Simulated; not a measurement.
## C_N (−1) in a 72-atom cell of AlN (P6_3mc)

One charge state (−1) of a substitutional impurity in AlN (P6_3mc), run in a cell of 72 host atoms with 1 N taken out and 1 C put in.

Method: plane-wave PAW DFT, r2SCAN; relaxation and single points of a defect supercell at fixed charge in a uniform background.

### 1. Starting point

The cell holds 72 atoms: 36 Al, 35 N and 1 C. Its edges and angles: a = 9.320 Å, b = 9.320 Å, c = 9.956 Å, α = 90.0°, β = 90.0°, γ = 120.0°. It derives from AlN (space group P6_3mc). Nearest the centre at fractional (0.556, 0.444, 0.440): C35 at 0.00 Å, Al26 at 1.89 Å, Al58 at 1.89 Å, Al34 at 1.89 Å, Al33 at 1.90 Å, N28 at 3.07 Å, N32 at 3.07 Å, N60 at 3.07 Å. The cell carries charge −1.

Structure file:

```xyz
72
Lattice="9.3196 0.0000 0.0000 -4.6598 8.0710 0.0000 0.0000 0.0000 9.9565" Properties=species:S:1:pos:R:3 pbc="T T T"
Al    1.5533    0.8968    2.4852
Al    0.0000    1.7936    4.9743
N     1.5533    0.8968    4.3848
N     0.0000    1.7936    1.8957
Al    1.5533    0.8968    7.4634
Al    0.0000    1.7936    9.9525
N     1.5533    0.8968    9.3631
N     0.0000    1.7936    6.8739
Al    0.0000    3.5871    2.4852
Al   -1.5533    4.4839    4.9743
N     0.0000    3.5871    4.3848
N    -1.5533    4.4839    1.8957
Al    0.0000    3.5871    7.4634
Al   -1.5533    4.4839    9.9525
N     0.0000    3.5871    9.3631
N    -1.5533    4.4839    6.8739
Al   -1.5533    6.2774    2.4852
Al   -3.1065    7.1742    4.9743
N    -1.5533    6.2774    4.3848
N    -3.1065    7.1742    1.8957
Al   -1.5533    6.2774    7.4634
Al   -3.1065    7.1742    9.9525
N    -1.5533    6.2774    9.3631
N    -3.1065    7.1742    6.8739
Al    4.6598    0.8968    2.4852
Al    3.1065    1.7936    4.9743
N     4.6598    0.8968    4.3848
N     3.1065    1.7936    1.8957
Al    4.6598    0.8968    7.4634
Al    3.1065    1.7936    9.9525
N     4.6598    0.8968    9.3631
N     3.1065    1.7936    6.8739
Al    3.1065    3.5871    2.4852
Al    1.5533    4.4839    4.9743
C     3.1065    3.5871    4.3848
N     1.5533    4.4839    1.8957
Al    3.1065    3.5871    7.4634
Al    1.5533    4.4839    9.9525
N     3.1065    3.5871    9.3631
N     1.5533    4.4839    6.8739
Al    1.5533    6.2774    2.4852
Al    0.0000    7.1742    4.9743
N     1.5533    6.2774    4.3848
N     0.0000    7.1742    1.8957
Al    1.5533    6.2774    7.4634
Al    0.0000    7.1742    9.9525
N     1.5533    6.2774    9.3631
N     0.0000    7.1742    6.8739
Al    7.7663    0.8968    2.4852
Al    6.2130    1.7936    4.9743
N     7.7663    0.8968    4.3848
N     6.2130    1.7936    1.8957
Al    7.7663    0.8968    7.4634
Al    6.2130    1.7936    9.9525
N     7.7663    0.8968    9.3631
N     6.2130    1.7936    6.8739
Al    6.2130    3.5871    2.4852
Al    4.6598    4.4839    4.9743
N     6.2130    3.5871    4.3848
N     4.6598    4.4839    1.8957
Al    6.2130    3.5871    7.4634
Al    4.6598    4.4839    9.9525
N     6.2130    3.5871    9.3631
N     4.6598    4.4839    6.8739
Al    4.6598    6.2774    2.4852
Al    3.1065    7.1742    4.9743
N     4.6598    6.2774    4.3848
N     3.1065    7.1742    1.8957
Al    4.6598    6.2774    7.4634
Al    3.1065    7.1742    9.9525
N     4.6598    6.2774    9.3631
N     3.1065    7.1742    6.8739
```

Screening for the image-charge correction: ε∞ = (4.49, 4.49, 4.72), ε0 = (8.15, 8.15, 9.65), computed on the host (DFPT, PBEsol, on the r2SCAN cell), and a cell off the functional's own equilibrium shifts the ionic part.

The cell's shortest repeat is 9.3 Å.

### 2. Relaxation, r2SCAN

Random displacements of about 0.05 Å break the site symmetry at the start, so that the relaxation can reach a distorted minimum if there is one. Forces are taken at one point at (¼, ¼, ¼). The cell holds 1 electron more than the neutral one, with a uniform background that keeps it neutral on the whole.

File qm1.relax/input.yaml:

```yaml
crystal:
  lattice:
    - [9.31956554, 9.0e-08, 0.0]
    - [-4.65978284, 8.07098046, 0.0]
    - [0.0, 0.0, 9.95647772]
  atoms:
    - { symbol: Al, position: [0.22222222, 0.11111111, 0.24960167] }
    - { symbol: Al, position: [0.11111111, 0.22222222, 0.49960167] }
    - { symbol: "N", position: [0.22222222, 0.11111111, 0.44039833] }
    - { symbol: "N", position: [0.11111111, 0.22222222, 0.19039833] }
    - { symbol: Al, position: [0.22222222, 0.11111111, 0.74960167] }
    - { symbol: Al, position: [0.11111111, 0.22222222, 0.99960167] }
    - { symbol: "N", position: [0.22222222, 0.11111111, 0.94039833] }
    - { symbol: "N", position: [0.11111111, 0.22222222, 0.69039833] }
    - { symbol: Al, position: [0.22222222, 0.44444444, 0.24960167] }
    - { symbol: Al, position: [0.11111111, 0.55555556, 0.49960167] }
    - { symbol: "N", position: [0.22222222, 0.44444444, 0.44039833] }
    - { symbol: "N", position: [0.11111111, 0.55555556, 0.19039833] }
    - { symbol: Al, position: [0.22222222, 0.44444444, 0.74960167] }
    - { symbol: Al, position: [0.11111111, 0.55555556, 0.99960167] }
    - { symbol: "N", position: [0.22222222, 0.44444444, 0.94039833] }
    - { symbol: "N", position: [0.11111111, 0.55555556, 0.69039833] }
    - { symbol: Al, position: [0.22222222, 0.77777778, 0.24960167] }
    - { symbol: Al, position: [0.11111111, 0.88888889, 0.49960167] }
    - { symbol: "N", position: [0.22222222, 0.77777778, 0.44039833] }
    - { symbol: "N", position: [0.11111111, 0.88888889, 0.19039833] }
    - { symbol: Al, position: [0.22222222, 0.77777778, 0.74960167] }
    - { symbol: Al, position: [0.11111111, 0.88888889, 0.99960167] }
    - { symbol: "N", position: [0.22222222, 0.77777778, 0.94039833] }
    - { symbol: "N", position: [0.11111111, 0.88888889, 0.69039833] }
    - { symbol: Al, position: [0.55555556, 0.11111111, 0.24960167] }
    - { symbol: Al, position: [0.44444444, 0.22222222, 0.49960167] }
    - { symbol: "N", position: [0.55555556, 0.11111111, 0.44039833] }
    - { symbol: "N", position: [0.44444444, 0.22222222, 0.19039833] }
    - { symbol: Al, position: [0.55555556, 0.11111111, 0.74960167] }
    - { symbol: Al, position: [0.44444444, 0.22222222, 0.99960167] }
    - { symbol: "N", position: [0.55555556, 0.11111111, 0.94039833] }
    - { symbol: "N", position: [0.44444444, 0.22222222, 0.69039833] }
    - { symbol: Al, position: [0.55555556, 0.44444444, 0.24960167] }
    - { symbol: Al, position: [0.44444444, 0.55555556, 0.49960167] }
    - { symbol: C, position: [0.55555556, 0.44444444, 0.44039833] }
    - { symbol: "N", position: [0.44444444, 0.55555556, 0.19039833] }
    - { symbol: Al, position: [0.55555556, 0.44444444, 0.74960167] }
    - { symbol: Al, position: [0.44444444, 0.55555556, 0.99960167] }
    - { symbol: "N", position: [0.55555556, 0.44444444, 0.94039833] }
    - { symbol: "N", position: [0.44444444, 0.55555556, 0.69039833] }
    - { symbol: Al, position: [0.55555556, 0.77777778, 0.24960167] }
    - { symbol: Al, position: [0.44444444, 0.88888889, 0.49960167] }
    - { symbol: "N", position: [0.55555556, 0.77777778, 0.44039833] }
    - { symbol: "N", position: [0.44444444, 0.88888889, 0.19039833] }
    - { symbol: Al, position: [0.55555556, 0.77777778, 0.74960167] }
    - { symbol: Al, position: [0.44444444, 0.88888889, 0.99960167] }
    - { symbol: "N", position: [0.55555556, 0.77777778, 0.94039833] }
    - { symbol: "N", position: [0.44444444, 0.88888889, 0.69039833] }
    - { symbol: Al, position: [0.88888889, 0.11111111, 0.24960167] }
    - { symbol: Al, position: [0.77777778, 0.22222222, 0.49960167] }
    - { symbol: "N", position: [0.88888889, 0.11111111, 0.44039833] }
    - { symbol: "N", position: [0.77777778, 0.22222222, 0.19039833] }
    - { symbol: Al, position: [0.88888889, 0.11111111, 0.74960167] }
    - { symbol: Al, position: [0.77777778, 0.22222222, 0.99960167] }
    - { symbol: "N", position: [0.88888889, 0.11111111, 0.94039833] }
    - { symbol: "N", position: [0.77777778, 0.22222222, 0.69039833] }
    - { symbol: Al, position: [0.88888889, 0.44444444, 0.24960167] }
    - { symbol: Al, position: [0.77777778, 0.55555556, 0.49960167] }
    - { symbol: "N", position: [0.88888889, 0.44444444, 0.44039833] }
    - { symbol: "N", position: [0.77777778, 0.55555556, 0.19039833] }
    - { symbol: Al, position: [0.88888889, 0.44444444, 0.74960167] }
    - { symbol: Al, position: [0.77777778, 0.55555556, 0.99960167] }
    - { symbol: "N", position: [0.88888889, 0.44444444, 0.94039833] }
    - { symbol: "N", position: [0.77777778, 0.55555556, 0.69039833] }
    - { symbol: Al, position: [0.88888889, 0.77777778, 0.24960167] }
    - { symbol: Al, position: [0.77777778, 0.88888889, 0.49960167] }
    - { symbol: "N", position: [0.88888889, 0.77777778, 0.44039833] }
    - { symbol: "N", position: [0.77777778, 0.88888889, 0.19039833] }
    - { symbol: Al, position: [0.88888889, 0.77777778, 0.74960167] }
    - { symbol: Al, position: [0.77777778, 0.88888889, 0.99960167] }
    - { symbol: "N", position: [0.88888889, 0.77777778, 0.94039833] }
    - { symbol: "N", position: [0.77777778, 0.88888889, 0.69039833] }
  host:
    repeats: [3, 3, 2]
    atoms:
      - { symbol: Al, position: [0.66666667, 0.33333333, 0.49920333] }
      - { symbol: Al, position: [0.33333333, 0.66666667, 0.99920333] }
      - { symbol: "N", position: [0.66666667, 0.33333333, 0.88079667] }
      - { symbol: "N", position: [0.33333333, 0.66666667, 0.38079667] }
total_charge: -1
basis:
  ecutwfc: 500
  xc_grid: 2
hamiltonian:
  xc: r2scan
  pseudopotentials: { kind: paw, paw: { folder: soft_1 } }
kpoints:
  mp_grid: { grid: [1, 1, 1], shift: [0.25, 0.25, 0.25] }
scf:
  occupations: { method: fixed }
  max_iter: 80
output:
  forces: true
  charged_corrections:
    epsilon: [4.49, 4.49, 4.72]
    static_epsilon: [8.15, 8.15, 9.65]
    defect_position: [0.555556, 0.444444, 0.440398]
relax:
  f_tol: 0.02
  max_steps: 80
  random_displacement: { amplitude: 0.05, seed: 5746 }
checkpoint:
  write: "../qm1.relax.run"
  compress: false
  write_wavefunctions: true
  write_every: 100000
```

Launch:

```
dft run input.yaml --threads 4 --pin off --max-ram 7536MiB --backend cpu --events-out ev --progress --plain --runs-dir out
```

Numbers of over 12 decimals in the logs are rounded to 6 here.

The program printed:

```text
[... repeated set-up lines and file paths are left out, and long positions are rounded to six places ...]
Engine: dft, x86_64-unknown-linux-gnu
Pseudopotentials: kind: paw
Pseudopotential: Al, paw, valence charge 3, recommended cutoff 500 eV (meta_gga), soft_1/Al.paw
Pseudopotential: N, paw, valence charge 5, recommended cutoff 500 eV (meta_gga), soft_1/N.paw
Pseudopotential: C, paw, valence charge 4, recommended cutoff 500 eV (meta_gga), soft_1/C.paw
Functional definition: r2SCAN
  parameter k0 = 0.174
  parameter k1 = 0.065
  parameter a1 = 4.9479
  exchange = r2scan_x(k0 = k0, k1 = k1, a1 = a1)
  correlation = r2scan_c
Crystal: 72 atoms, lattice volume = 748.907 Å³
Basis set: ecut = 500 eV, 18913 PW (Γ), exchange–correlation on 144×144×150 points (8 copies of the dense FFT grid, shifted against one another)
Bands: 216, of which v1, the nominal top of the filled ones, is band 144 counted from 1 (143 counted from 0)
Symmetry: 1 space group operations
k-points: 1
Non-local potential: Al, projectors of the file, l = 0: 2, l = 1: 2, l = 2: 1
Non-local potential: N, projectors of the file, l = 0: 2, l = 1: 2, l = 2: 1
Non-local potential: C, projectors of the file, l = 0: 2, l = 1: 2, l = 2: 1
PAW form: soft (Blöchl's): semilocal exchange-correlation on the pseudo side does not see the compensation charge
PAW frozen core: Al, regenerated for the run's functional (the file was generated under x = pbe(κ = 0.804, μ = 0.219515), c = pbe(β = 0.066725))
PAW frozen core: N, regenerated for the run's functional (the file was generated under x = pbe(κ = 0.804, μ = 0.219515), c = pbe(β = 0.066725))
PAW frozen core: C, regenerated for the run's functional (the file was generated under x = pbe(κ = 0.804, μ = 0.219515), c = pbe(β = 0.066725))
PAW one-centre angular grid: Al, 302 points (default); XC on 160 Gauss nodes
PAW one-centre angular grid: N, 302 points (default); XC on 160 Gauss nodes
PAW one-centre angular grid: C, 302 points (default); XC on 219 of its mesh's 2255 points in the sphere
Initial density: superposition of atomic densities (chi_scale 0.1, normalization cell, long waves kept (reshape's long-wave potential 0.15 eV rms))
Initial wavefunctions: pseudopotential atomic-orbital guess
Functional: x = r2scan, c = r2scan; τ floored in thin density (d = 2e-4 eV/Å³)
SCF iter   1: F=—  HF=-33315.117957 eV  |F-HF|=—  |Δ(HF+E_count)|=         —  Δρ=1.32e-1  dr2=1.68e2  dr2_τ=1.93e1  ethr=3.10e-3  ⟨swp⟩=6.0  Hψ=742  notcnv=0  defer=67
preconditioner: auto → Resta (q_TF=auto, 2.327 Å⁻¹)  ε∞=3.3  [insulator: Δε(μ)=6.810 eV  Ē_g=15.212 eV  n_scr=156 (ndim 8)  ℏωp=23.0 eV  f_vac=0.000  ε∞_Penn≈3.3]
SCF iter   2: F=—  HF=-33274.365666 eV  |F-HF|=—  |Δ(HF+E_count)|=    4.08e1  Δρ=4.65e-2  dr2=1.24e1  dr2_τ=3.50e0  ethr=3.10e-3  ⟨swp⟩=3.0  Hψ=383  notcnv=0  defer=66
SCF iter   3: F=—  HF=-33277.833483 eV  |F-HF|=—  |Δ(HF+E_count)|=    3.47e0  Δρ=2.35e-2  dr2=2.75e0  dr2_τ=1.51e-1  ethr=3.10e-3  ⟨swp⟩=3.0  Hψ=345  notcnv=0  defer=66
SCF iter   4: F=—  HF=-33278.121761 eV  |F-HF|=—  |Δ(HF+E_count)|=   2.88e-1  Δρ=3.16e-3  dr2=6.91e-2  dr2_τ=1.62e-2  ethr=9.54e-4  ⟨swp⟩=3.0  Hψ=364  notcnv=0  defer=68
SCF iter   5: F=—  HF=-33278.113499 eV  |F-HF|=—  |Δ(HF+E_count)|=   8.26e-3  Δρ=8.46e-4  dr2=4.16e-3  dr2_τ=5.87e-4  ethr=2.40e-5  ⟨swp⟩=2.0  Hψ=262  notcnv=0  defer=70
SCF iter   6: F=—  HF=-33278.113802 eV  |F-HF|=—  |Δ(HF+E_count)|=   3.03e-4  Δρ=2.31e-4  dr2=3.98e-4  dr2_τ=4.04e-5  ethr=1.44e-6  ⟨swp⟩=2.0  Hψ=335  notcnv=0  defer=70
SCF iter   7: F=—  HF=-33278.113867 eV  |F-HF|=—  |Δ(HF+E_count)|=   6.49e-5  Δρ=8.68e-5  dr2=5.67e-5  dr2_τ=8.18e-6  ethr=1.38e-7  ⟨swp⟩=2.0  Hψ=290  notcnv=0  defer=70
SCF iter   8: F=-33278.113860 eV  HF=-33278.113860 eV  |F-HF|=1.99e-7  |Δ(HF+E_count)|=   6.44e-6  Δρ=1.70e-5  dr2=1.69e-6  dr2_τ=2.43e-7  ethr=3.47e-9  ⟨swp⟩=4.0  Hψ=576  notcnv=0
SCF 1 converged in 8 iterations: F = -33278.113860 eV  dr2 = 1.69e-6
  greatest PAW one-centre occupation: 0.802 electrons in one spin orbital (limit 2), on the N atom at site 66 (counted from 0), in its partial waves of l = 0
relax step   1: F+E_penalty+E_count = -33278.11386022 eV  Δ(F+E_penalty+E_count) = +0.000e0 eV  max|allowed force component| = 1.981e0 eV/Å  Δτ_max = 0.0000 Å  (8 SCF iters, dr2 threshold 1.00e-5 eV, accepted)
[... the SCF cycles and remarks between the steps are left out from here to the last step ...]
relax step   2: F+E_penalty+E_count = -33279.73649306 eV  Δ(F+E_penalty+E_count) = -1.623e0 eV  max|allowed force component| = 8.919e-1 eV/Å  Δτ_max = 0.0733 Å  (6 SCF iters, dr2 threshold 1.00e-4 eV, accepted)
relax step   3: F+E_penalty+E_count = -33280.37068709 eV  Δ(F+E_penalty+E_count) = -6.342e-1 eV  max|allowed force component| = 5.175e-2 eV/Å  Δτ_max = 0.0430 Å  (5 SCF iters, dr2 threshold 4.97e-5 eV, accepted)
relax step   4: F+E_penalty+E_count = -33280.37055943 eV  Δ(F+E_penalty+E_count) = +1.277e-4 eV  max|allowed force component| = 4.304e-2 eV/Å  Δτ_max = 0.0049 Å  (6 SCF iters, rejected (line search))
relax step   5: F+E_penalty+E_count = -33280.37069139 eV  Δ(F+E_penalty+E_count) = -4.304e-6 eV  max|allowed force component| = 5.139e-2 eV/Å  Δτ_max = 0.0000 Å  (6 SCF iters, accepted)
relax step   6: F+E_penalty+E_count = -33280.37055005 eV  Δ(F+E_penalty+E_count) = +1.413e-4 eV  max|allowed force component| = 4.295e-2 eV/Å  Δτ_max = 0.0050 Å  (6 SCF iters, rejected (line search))
SCF iter   1: F=—  HF=-33280.373106 eV  |F-HF|=—  |Δ(HF+E_count)|=         —  Δρ=3.99e-4  dr2=1.50e-3  dr2_τ=5.91e-3  ethr=5.49e-6  ⟨swp⟩=5.0  Hψ=419  notcnv=0  defer=70
SCF iter   2: F=—  HF=-33280.372630 eV  |F-HF|=—  |Δ(HF+E_count)|=   4.76e-4  Δρ=2.35e-4  dr2=4.88e-4  dr2_τ=5.89e-6  ethr=5.22e-7  ⟨swp⟩=2.0  Hψ=353  notcnv=0  defer=70
SCF iter   3: F=—  HF=-33280.372473 eV  |F-HF|=—  |Δ(HF+E_count)|=   1.57e-4  Δρ=4.57e-5  dr2=9.32e-6  dr2_τ=1.48e-6  ethr=1.69e-7  ⟨swp⟩=2.0  Hψ=281  notcnv=0  defer=64
SCF iter   4: F=—  HF=-33280.371994 eV  |F-HF|=—  |Δ(HF+E_count)|=   4.79e-4  Δρ=1.63e-5  dr2=1.38e-6  dr2_τ=2.02e-7  ethr=3.24e-9  ⟨swp⟩=2.0  Hψ=296  notcnv=0  defer=64
SCF iter   5: F=—  HF=-33280.371995 eV  |F-HF|=—  |Δ(HF+E_count)|=   6.02e-7  Δρ=4.81e-6  dr2=1.80e-7  dr2_τ=2.47e-8  ethr=4.79e-10  ⟨swp⟩=2.0  Hψ=296  notcnv=0  defer=64
SCF iter   6: F=-33280.371995 eV  HF=-33280.371995 eV  |F-HF|=5.68e-10  |Δ(HF+E_count)|=   1.23e-8  Δρ=9.30e-7  dr2=6.54e-9  dr2_τ=3.23e-10  ethr=3.47e-11  ⟨swp⟩=3.0  Hψ=508  notcnv=0
SCF 7 converged in 6 iterations: F = -33280.371995 eV  dr2 = 6.54e-9
relax step   7: F+E_penalty+E_count = -33280.37199475 eV  Δ(F+E_penalty+E_count) = -1.303e-3 eV  max|allowed force component| = 1.242e-2 eV/Å  Δτ_max = 0.0024 Å  (6 SCF iters, accepted)
NSCF: frozen V_eff on 1 k-points
the band table was solved once a step of the walk had ended and its energy, with any forces and stress, was formed, with the checks that follow a solve (1200 applications of the Hamiltonian). They found nothing against the state; [...]
iter 1 solved again at ethr=2.32e-12 eV; its pass at ethr=3.10e-3 eV (dr2=6.67e-9 eV) is discarded
SCF iter   1: F=—  HF=-33280.371995 eV  |F-HF|=—  |Δ(HF+E_count)|=         —  Δρ=9.30e-7  dr2=6.54e-9  dr2_τ=3.21e-10  ethr=2.32e-12  ⟨swp⟩=1.0  Hψ=602  notcnv=0
SCF iter   2: F=-33280.371995 eV  HF=-33280.371995 eV  |F-HF|=7.35e-10  |Δ(HF+E_count)|=  5.09e-11  Δρ=5.04e-7  dr2=1.81e-9  dr2_τ=7.17e-11  ethr=2.27e-12  ⟨swp⟩=2.0  Hψ=364  notcnv=0
SCF 8 converged in 2 iterations: F = -33280.371995 eV  dr2 = 1.81e-9
NSCF: frozen V_eff on 1 k-points
the band table was solved once a step of the walk had ended and its energy, with any forces and stress, was formed, with the checks that follow a solve (782 applications of the Hamiltonian). They found nothing against the state; [...]
SCF converged after 2 iterations
Free energy (F): -33280.371995 eV
Harris-Foulkes:  -33280.371995 eV  (|F-HF|=7.35e-10)
Internal energy: -33280.371995 eV  (E = F + TS)
E sigma→0 (E₀):  -33280.371995 eV
Fermi energy:    7.671616 eV
--- Per-component energies (eV) ---
  E_band       = 424.063602
  E_kinetic    = 5655.591580
  E_local      = -7482.204276  (includes V_loc(G=0)·N_el)
  E_nonlocal   = 1562.842851
  E_hartree    = 2788.748187
  E_xc         = -3466.152558
  E_vxc        = -4240.788949  (∫ρ·V_xc dr)
  E_paw        = -21752.856841  (= ΣΔE_a)
  E_vpaw       = -874.389772  (= ΣTr[D̂ρ^β])
  E_aug_tail   = 0.000449  (compensation charges beyond the density's cutoff)
  E_vtau       = 225.515432  (kinetic-family band-sum trace: ∫τ·v_τ [+ j·A + Jᵃ·Aᵃ] dr)
  E_ewald      = -10583.117954
  E_core_change = -3.223433  (= ΣΔE_core)
  E_smearing   = -0.000000  (= −TS)
  E_closure    = -0.000000  (closes the sum)
  E_deformation_potential = -17.258501  (in the stress; not in F)
  Σ components = -33280.371995   (vs F -33280.371995, Δ=0.00e0)
--- Forces (eV/Å), atoms counted from 1 ---
  atom   1  Al    -0.00143564     0.00249581     0.00750870
  atom   2  Al     0.00181523    -0.00258934     0.00126730
  [... 23 atoms left out ...]
  atom  26  Al     0.00076530     0.00214239     0.01290362
  [... 1 atom left out ...]
  atom  28  N      0.00207989     0.00304550     0.00247453
  [... 3 atoms left out ...]
  atom  32  N     -0.00515141    -0.00152787    -0.00529284
  atom  33  Al     0.00562016     0.00334916     0.00154524
  atom  34  Al     0.00165960    -0.00089747     0.00466559
  atom  35  C     -0.00236371     0.00265646    -0.00673486
  [... 4 atoms left out ...]
  atom  40  N      0.00123616    -0.00027318    -0.00855342
  [... 17 atoms left out ...]
  atom  58  Al     0.00127838    -0.00049135     0.00703411
  [... 1 atom left out ...]
  atom  60  N     -0.00401271     0.00105607    -0.00004542
  [... 3 atoms left out ...]
  atom  64  N     -0.00169539    -0.00023949    -0.00169490
  [... 8 atoms left out ...]
  max |Σ_I F_I| component: 3.47e-2 eV/Å
--- Charged-cell corrections in eV (Makov–Payne, q = -1.000 e, ε = [8.150, 8.150, 9.650]) ---
  F (periodic)     = -33280.371995  (uncorrected; the corrections below are reported, never added to it)
  E_corr1          = +0.262777  (monopole, q²α_M/2ε̄L, of the cell on which ε is isotropic)
  F Makov-Payne    = -33280.109217  (F + E_corr1; no measured alignment; for a localised charge, not one spread in a band: unchecked)
  no potential alignment in this run, which stands beside a crystal: run the host's input off dft write-host-input, and read the two finished runs by dft place-levels (neither reads a slab, a wire or a sheet, whose cell leaves a vacuum)
--- Band table (eV) ---
  k-point 0: bands = ["-8.7952", "-8.5061", "-8.4154", "-8.3290", [... 208 left out ...] "17.7496", "17.7961", "17.8594", "17.8914"]
--- Relaxed structure (7 steps of the walk, 5 accepted, 0 SCFs on fresh bases) ---
  F+E_penalty+E_count = -33280.37199475 eV   max|allowed force component| = 1.242e-2 eV/Å
  atoms:
    - { symbol: Al, position: [0.223585, 0.111772, 0.250589] }
    - { symbol: Al, position: [0.112542, 0.223128, 0.499245] }
    [... 23 atoms left out ...]
    - { symbol: Al, position: [0.444562, 0.222479, 0.500506] }
    [... 1 atom left out ...]
    - { symbol: N, position: [0.443745, 0.220548, 0.186741] }
    [... 3 atoms left out ...]
    - { symbol: N, position: [0.442693, 0.218229, 0.693539] }
    - { symbol: Al, position: [0.555389, 0.444499, 0.251691] }
    - { symbol: Al, position: [0.444285, 0.555653, 0.500610] }
    - { symbol: C, position: [0.555278, 0.444755, 0.442947] }
    [... 4 atoms left out ...]
    - { symbol: N, position: [0.442455, 0.557374, 0.693606] }
    [... 17 atoms left out ...]
    - { symbol: Al, position: [0.777566, 0.555549, 0.500537] }
    [... 1 atom left out ...]
    - { symbol: N, position: [0.779410, 0.556205, 0.186800] }
    [... 3 atoms left out ...]
    - { symbol: N, position: [0.781870, 0.557486, 0.693532] }
    [... 8 atoms left out ...]
```

Run time: 66 s. Hardware: 4 threads of AMD EPYC 7R13 (Zen 3), shared host; peak memory 1.7 GiB.

[end of part 1 of 3]

[Logs are printed without paths, hosts, clocks, repeated set-up lines and the standing remarks that a program may print on its own settings, such as how far it seeks lower states.]

[Hosts, paths, dates, database ids (printed as entryN), source tags and the programs' standing remarks are cut or masked in the printed files.]

[A defect's name tells the site on which it was built; relaxed atoms can leave that site.]

[For some hosts the program warned that the k-mesh of the response run may be too coarse for force constants and the static dielectric constant; such warnings are not shown here.]
